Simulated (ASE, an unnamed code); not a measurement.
# Relaxing Priceite (P2_1/c), Ca2B5H7O13 (108 atoms)

Aim: bring Priceite (P2_1/c), Ca2B5H7O13 (108 atoms) to a nearby minimum of the energy and see what moves.

Method: Kohn-Sham DFT, RPBE+D3(BJ), PAW (set soft_2), plane waves, in the unnamed code.

## 1. Set-up

The cell holds 108 atoms: 8 Ca, 20 B, 28 H and 52 O. Its edges and angles: a = 11.580 Å, b = 6.984 Å, c = 12.352 Å, α = 90.0°, β = 110.6°, γ = 90.0°. It derives from Ca2B5H7O13 (P2_1/c), repeated 1×1×1. Ca2B5H7O13, space group P2_1/c, structure from the Crystallography Open Database, 1 x 1 x 1 conventional cells; every coordinate displaced by a Gaussian of 0.02 Å.

## 2. Single point at the start

A single point comes first, to see the forces before anything moves.

input.yaml

```yaml
crystal:
  lattice:
    - [11.58, 0.0, 0.0]
    - [0.0, 6.9844, 0.0]
    - [-4.3405, 0.0, 11.56425]
  atoms:
    - { symbol: Ca, position: [0.01115, 0.75889, 0.58194] }
    - { symbol: Ca, position: [0.99207, 0.25937, 0.9212] }
    - { symbol: Ca, position: [0.99101, 0.24097, 0.42068] }
    - { symbol: Ca, position: [0.00655, 0.73778, 0.07998] }
    - { symbol: Ca, position: [0.3104, 0.24719, 0.37993] }
    - { symbol: Ca, position: [0.69061, 0.74186, 0.12439] }
    - { symbol: Ca, position: [0.69534, 0.75419, 0.62737] }
    - { symbol: Ca, position: [0.30906, 0.25591, 0.8805] }
    - { symbol: B, position: [0.24707, 0.75516, 0.35353] }
    - { symbol: B, position: [0.75142, 0.24669, 0.14434] }
    - { symbol: B, position: [0.74999, 0.24894, 0.64619] }
    - { symbol: B, position: [0.24801, 0.75156, 0.85597] }
    - { symbol: B, position: [0.01616, 0.72682, 0.32614] }
    - { symbol: B, position: [0.9823, 0.22604, 0.17261] }
    - { symbol: B, position: [0.98338, 0.27424, 0.67047] }
    - { symbol: B, position: [0.01762, 0.76989, 0.82886] }
    - { symbol: B, position: [0.18511, 0.53386, 0.48156] }
    - { symbol: B, position: [0.81866, 0.03076, 0.02098] }
    - { symbol: B, position: [0.8184, 0.46572, 0.51757] }
    - { symbol: B, position: [0.1847, 0.96602, 0.97969] }
    - { symbol: B, position: [0.30138, 0.28309, 0.62514] }
    - { symbol: B, position: [0.69552, 0.77906, 0.87224] }
    - { symbol: B, position: [0.69469, 0.72158, 0.37402] }
    - { symbol: B, position: [0.3037, 0.22104, 0.12659] }
    - { symbol: B, position: [0.28449, 0.62402, 0.68806] }
    - { symbol: B, position: [0.70833, 0.11845, 0.80952] }
    - { symbol: B, position: [0.71194, 0.37796, 0.309] }
    - { symbol: B, position: [0.28756, 0.87908, 0.18836] }
    - { symbol: H, position: [0.4777, 0.2248, 0.63585] }
    - { symbol: H, position: [0.52329, 0.72529, 0.86453] }
    - { symbol: H, position: [0.52164, 0.77547, 0.36595] }
    - { symbol: H, position: [0.48234, 0.27221, 0.13722] }
    - { symbol: H, position: [0.31221, 0.00791, 0.7058] }
    - { symbol: H, position: [0.68416, 0.51408, 0.79022] }
    - { symbol: H, position: [0.68863, 0.98615, 0.29385] }
    - { symbol: H, position: [0.31379, 0.49254, 0.20341] }
    - { symbol: H, position: [0.25492, 0.92704, 0.48705] }
    - { symbol: H, position: [0.73946, 0.42615, 0.01293] }
    - { symbol: H, position: [0.74443, 0.07035, 0.51722] }
    - { symbol: H, position: [0.25956, 0.57094, 0.98605] }
    - { symbol: H, position: [0.89842, 0.86761, 0.37731] }
    - { symbol: H, position: [0.09968, 0.36835, 0.11956] }
    - { symbol: H, position: [0.09979, 0.12868, 0.62131] }
    - { symbol: H, position: [0.89788, 0.63054, 0.87795] }
    - { symbol: H, position: [0.89822, 0.54548, 0.23443] }
    - { symbol: H, position: [0.10337, 0.0482, 0.26514] }
    - { symbol: H, position: [0.10405, 0.45185, 0.76396] }
    - { symbol: H, position: [0.89691, 0.95592, 0.73635] }
    - { symbol: H, position: [0.5526, 0.26054, 0.43848] }
    - { symbol: H, position: [0.44565, 0.76428, 0.05855] }
    - { symbol: H, position: [0.44374, 0.73834, 0.55976] }
    - { symbol: H, position: [0.55394, 0.23801, 0.93569] }
    - { symbol: H, position: [0.53604, 0.465, 0.39987] }
    - { symbol: H, position: [0.46623, 0.96368, 0.10257] }
    - { symbol: H, position: [0.46301, 0.53273, 0.59649] }
    - { symbol: H, position: [0.53418, 0.03756, 0.90298] }
    - { symbol: O, position: [0.50993, 0.34394, 0.39384] }
    - { symbol: O, position: [0.49106, 0.84744, 0.1058] }
    - { symbol: O, position: [0.49528, 0.65252, 0.60579] }
    - { symbol: O, position: [0.51121, 0.15187, 0.89214] }
    - { symbol: O, position: [0.32008, 0.75599, 0.7742] }
    - { symbol: O, position: [0.67744, 0.25053, 0.72482] }
    - { symbol: O, position: [0.67918, 0.24021, 0.224] }
    - { symbol: O, position: [0.32428, 0.74336, 0.27808] }
    - { symbol: O, position: [0.29713, 0.91521, 0.43474] }
    - { symbol: O, position: [0.705, 0.41937, 0.06774] }
    - { symbol: O, position: [0.70307, 0.08427, 0.56565] }
    - { symbol: O, position: [0.29851, 0.58486, 0.93368] }
    - { symbol: O, position: [0.26962, 0.57271, 0.42118] }
    - { symbol: O, position: [0.73155, 0.07172, 0.08314] }
    - { symbol: O, position: [0.73103, 0.4277, 0.58008] }
    - { symbol: O, position: [0.26873, 0.93231, 0.9203] }
    - { symbol: O, position: [0.11674, 0.78524, 0.2847] }
    - { symbol: O, position: [0.88524, 0.28296, 0.21606] }
    - { symbol: O, position: [0.88377, 0.215, 0.71564] }
    - { symbol: O, position: [0.1177, 0.71436, 0.78676] }
    - { symbol: O, position: [0.9805, 0.89384, 0.38892] }
    - { symbol: O, position: [0.02386, 0.39545, 0.11318] }
    [... 24 atom lines left out ...]
    - { symbol: O, position: [0.59455, 0.7504, 0.4121] }
    - { symbol: O, position: [0.40938, 0.251, 0.09062] }
    - { symbol: O, position: [0.32885, 0.43419, 0.71543] }
    - { symbol: O, position: [0.67254, 0.93372, 0.78287] }
    - { symbol: O, position: [0.66853, 0.56851, 0.28431] }
    - { symbol: O, position: [0.33051, 0.06659, 0.21521] }
kpoints:
  mp_grid: { grid: [1, 2, 1] }
hamiltonian:
  xc: rpbe
  dispersion: d3bj
scf:
  occupations: { method: fixed }
output:
  forces: true
  stress: true
  populations: true
  dos:
    method: { smearing: { sigma: 0.1 } }
    de: 0.1
    projected: { site_lists: { B: [B], Ca: [Ca], H: [H], O: [O] } }
  eigenvalues: true
```

Started as:

```sh
> dft run input.yaml --threads 4 --pin off --max-ram 8192MiB --backend cpu --events-out ev --progress --plain --runs-dir out
```

Numbers of over 12 decimals in the logs are rounded to 6 here.

Output:

```text
Engine: dft, x86_64-unknown-linux-gnu
Pseudopotentials: kind: paw
Pseudopotential: Ca, paw, valence charge 10, recommended cutoff 420 eV (normal), Ca.paw
Pseudopotential: B, paw, valence charge 3, recommended cutoff 420 eV (normal), B.paw
Pseudopotential: H, paw, valence charge 1, recommended cutoff 420 eV (normal), H.paw
Pseudopotential: O, paw, valence charge 6, recommended cutoff 420 eV (normal), O.paw
[... 5 lines on functional and potentials left out ...]
Crystal: 108 atoms, lattice volume = 935.309 Å³
Basis set: ecut = 420 eV, 18309 PW (Γ), exchange–correlation on 160×96×180 points (8 copies of the dense FFT grid, shifted against one another)
Bands: 348, of which v1, the nominal top of the filled ones, is band 240 counted from 1 (239 counted from 0)
Symmetry: 1 space group operations
Space group: P1 (ITA 1), of the structure as read, at distance tolerance 9.8e-5 Å
k-points: 2
[... 12 lines on functional and potentials left out ...]
Initial density: superposition of atomic densities (neutral atoms: chi_scale 0, normalization atom), corrected by the library's trained network
Initial wavefunctions: pseudopotential atomic-orbital guess
Functional: x = rpbe, c = pbe(β = 0.066725)
SCF iter   1: F=—  HF=-47871.814007 eV  |F-HF|=—  |Δ(HF+E_count)|=         —  Δρ=5.26e-3  dr2=1.99e-1  ethr=1.77e-3  ⟨swp⟩=5.5  Hψ=2532  notcnv=0  defer=211
preconditioner: auto → Resta (q_TF=auto, 2.441 Å⁻¹)  ε∞=3.0  [insulator: Δε(μ)=5.739 eV  Ē_g=18.686 eV  n_scr=236 (ndim 8)  ℏωp=26.2 eV  f_vac=0.098  ε∞_Penn≈3.0]
SCF iter   2: F=—  HF=-47871.748677 eV  |F-HF|=—  |Δ(HF+E_count)|=   6.53e-2  Δρ=2.59e-3  dr2=3.55e-2  ethr=4.15e-5  ⟨swp⟩=2.5  Hψ=1113  notcnv=0  defer=212
SCF iter   3: F=—  HF=-47871.744901 eV  |F-HF|=—  |Δ(HF+E_count)|=   3.78e-3  Δρ=9.40e-4  dr2=7.26e-3  ethr=7.40e-6  ⟨swp⟩=3.0  Hψ=961  notcnv=0  defer=212
SCF iter   4: F=—  HF=-47871.745506 eV  |F-HF|=—  |Δ(HF+E_count)|=   6.05e-4  Δρ=2.55e-4  dr2=5.70e-4  ethr=1.51e-6  ⟨swp⟩=2.5  Hψ=960  notcnv=0  defer=212
SCF iter   5: F=—  HF=-47871.745918 eV  |F-HF|=—  |Δ(HF+E_count)|=   4.11e-4  Δρ=1.23e-4  dr2=1.04e-4  ethr=1.19e-7  ⟨swp⟩=3.0  Hψ=982  notcnv=0  defer=212
SCF iter   6: F=—  HF=-47871.745984 eV  |F-HF|=—  |Δ(HF+E_count)|=   6.61e-5  Δρ=3.70e-5  dr2=1.08e-5  ethr=2.17e-8  ⟨swp⟩=3.0  Hψ=1256  notcnv=0  defer=212
SCF iter   7: F=—  HF=-47871.747122 eV  |F-HF|=—  |Δ(HF+E_count)|=   1.14e-3  Δρ=1.65e-5  dr2=1.77e-6  ethr=2.25e-9  ⟨swp⟩=2.0  Hψ=1176  notcnv=0  defer=212
SCF iter   8: F=—  HF=-47871.747124 eV  |F-HF|=—  |Δ(HF+E_count)|=   2.26e-6  Δρ=4.61e-6  dr2=1.59e-7  ethr=3.69e-10  ⟨swp⟩=3.0  Hψ=1011  notcnv=0  defer=212
SCF iter   9: F=-47871.747125 eV  HF=-47871.747125 eV  |F-HF|=8.80e-10  |Δ(HF+E_count)|=   3.65e-7  Δρ=2.45e-6  dr2=4.24e-8  ethr=2.08e-11  ⟨swp⟩=21.0  Hψ=5928  notcnv=0
SCF 1 converged in 9 iterations: F = -47871.747125 eV  dr2 = 4.24e-8
  greatest PAW one-centre occupation: 0.995 electrons in one spin orbital (limit 2), on the Ca atom at site 6 (counted from 0), in its partial waves of l = 0
SCF converged after 9 iterations
Free energy (F): -47871.747125 eV
Harris-Foulkes:  -47871.747125 eV  (|F-HF|=8.80e-10)
Internal energy: -47871.747125 eV  (E = F + TS)
E sigma→0 (E₀):  -47871.747125 eV
Fermi energy:    4.138578 eV
--- Per-component energies (eV) ---
  E_band       = -2735.633867
  E_kinetic    = 12936.984642
  E_local      = -32480.179160  (includes V_loc(G=0)·N_el)
  E_nonlocal   = 3249.317549
  E_hartree    = 11719.045367
  E_xc         = -5887.539462
  E_vxc        = -7405.134875  (∫ρ·V_xc dr)
  E_paw        = -16852.720766  (= ΣΔE_a)
  E_vpaw       = -2474.800605  (= ΣTr[D̂ρ^β])
  E_aug_tail   = 0.090266  (compensation charges beyond the density's cutoff)
  E_ewald      = -20516.734735
  E_disp       = -38.302529  (pairwise vdW)
  E_core_change = -1.708296  (= ΣΔE_core)
  E_smearing   = -0.000000  (= −TS)
  E_closure    = -0.000000  (closes the sum)
  Σ components = -47871.747125   (vs F -47871.747125, Δ=0.00e0)
--- Forces (eV/Å), atoms counted from 1 ---
  atom   1  Ca    -0.30687296    -0.07067348    -0.01782040
  atom   2  Ca    -0.14582663    -0.27814717    -0.46331521
  atom   3  Ca     0.09957984     0.15657092    -0.44532983
  atom   4  Ca     0.12554952     0.29889354     0.26984883
  atom   5  Ca    -0.51229440     0.30041396    -0.23647760
  atom   6  Ca     0.57359393     0.52632140    -0.03624445
  atom   7  Ca     0.66167424    -0.41700806    -0.58520055
  atom   8  Ca    -0.31849219    -0.32771669    -0.34366093
  atom   9  B      0.83828985    -1.30958825     0.30950426
  atom  10  B     -0.32446136     0.17437794     0.64964244
  atom  11  B      0.24055296     0.61741048    -0.15634925
  atom  12  B      0.90963265     0.24325492    -0.56589872
  atom  13  B      1.07711524     0.30423434     0.88924265
  atom  14  B     -0.62981073     0.20815156    -0.19218478
[...]
atom 107  O      0.14783718    -1.86577364    -0.33129504
  atom 108  O     -0.22234028    -1.03210580    -0.03606061
  max |Σ_I F_I| component: 3.83e-5 eV/Å
--- Stress (GPa, compression-positive) ---
        8.757696      -0.704521       5.066459
       -0.704516       8.011021       0.230779
        5.066465       0.230779       4.879701
  P = ⅓ Tr σ = 7.2161 GPa (72.161 kbar)
--- Band table (eV) ---
  k-point 0: bands = ["-34.2737", "-34.2428", "-34.1834", "-34.1770", [... 332 levels ...], "16.2306", "16.2570", "16.2868", "16.3337", "16.3597", "16.4004", "16.5325", "16.6595", "16.6904", "16.7258", "16.7358", "16.7841"]
  k-point 1: bands = ["-34.2735", "-34.2431", "-34.1815", "-34.1789", [... 332 levels ...], "16.2747", "16.3307", "16.3495", "16.4041", "16.4397", "16.4627", "16.5818", "16.6993", "16.7460", "16.7937", "16.8645", "16.9206"]
--- Löwdin populations: 108 sites ---
  site symbol       q [e]
     0     Ca      8.2377
     1     Ca      8.2395
     2     Ca      8.2374
[...]
107      O      6.5157
  spilling = 0.010211 (of n_electrons = 480.000000)
```

Wall time 18 s (4 threads of Intel Xeon Platinum 8488C (Sapphire Rapids), shared host); peak memory 3.1 GiB; 68 s of CPU time.

Numbers from this run:

```
free energy                                      : -47871.7471 eV
free energy per atom                             : -443.2569 eV/atom
SCF cycles                                       : 9
pressure                                         : 7.216 GPa
r.m.s. force component                           : 2.759 eV/Å
longest force                                    : 15.09 eV/Å
Fermi energy                                     : 4.139 eV
gap (highest filled to lowest empty level) : 5.704 eV
spilling of the projection                       : 0.01021
```

The r.m.s. force component of 2.8 eV/Å and the pressure of 7.2 GPa set the starting point.

Neighbours are counted within 1.21 Å (O-H), 1.83 Å (O-B), 3.08 Å (O-Ca).

Length of the force by element and coordination:

| element | coordination | atoms | mean length of the force (eV/Å) | spread | least | most |
| --- | --- | --- | --- | --- | --- | --- |
| B | all | 20 | 1.34 | 0.608 | 0.604 | 2.73 |
| B | 3 | 4 | 1.79 | 0.604 | 1.18 | 2.73 |
| B | 4 | 16 | 1.23 | 0.553 | 0.604 | 2.63 |
| Ca | all | 8 | 0.593 | 0.195 | 0.315 | 0.977 |
| H | all | 28 | 5.89 | 3.29 | 1.59 | 15.1 |
| O | all | 52 | 3.20 | 3.43 | 0.182 | 15.0 |
| O | 2 | 4 | 1.15 | 0.529 | 0.397 | 1.76 |
| O | 3 | 32 | 3.80 | 4.06 | 0.182 | 15.0 |
| O | 4 | 16 | 2.50 | 1.73 | 0.253 | 7.33 |

(Part 1 of 3 ends here.)

[Logs are printed without paths, hosts, clocks, repeated set-up lines and the standing remarks that a program may print on its own settings, such as how far it seeks lower states.]

[Hosts, paths, dates, database ids (printed as entryN), source tags and the programs' standing remarks are cut or masked in the printed files.]
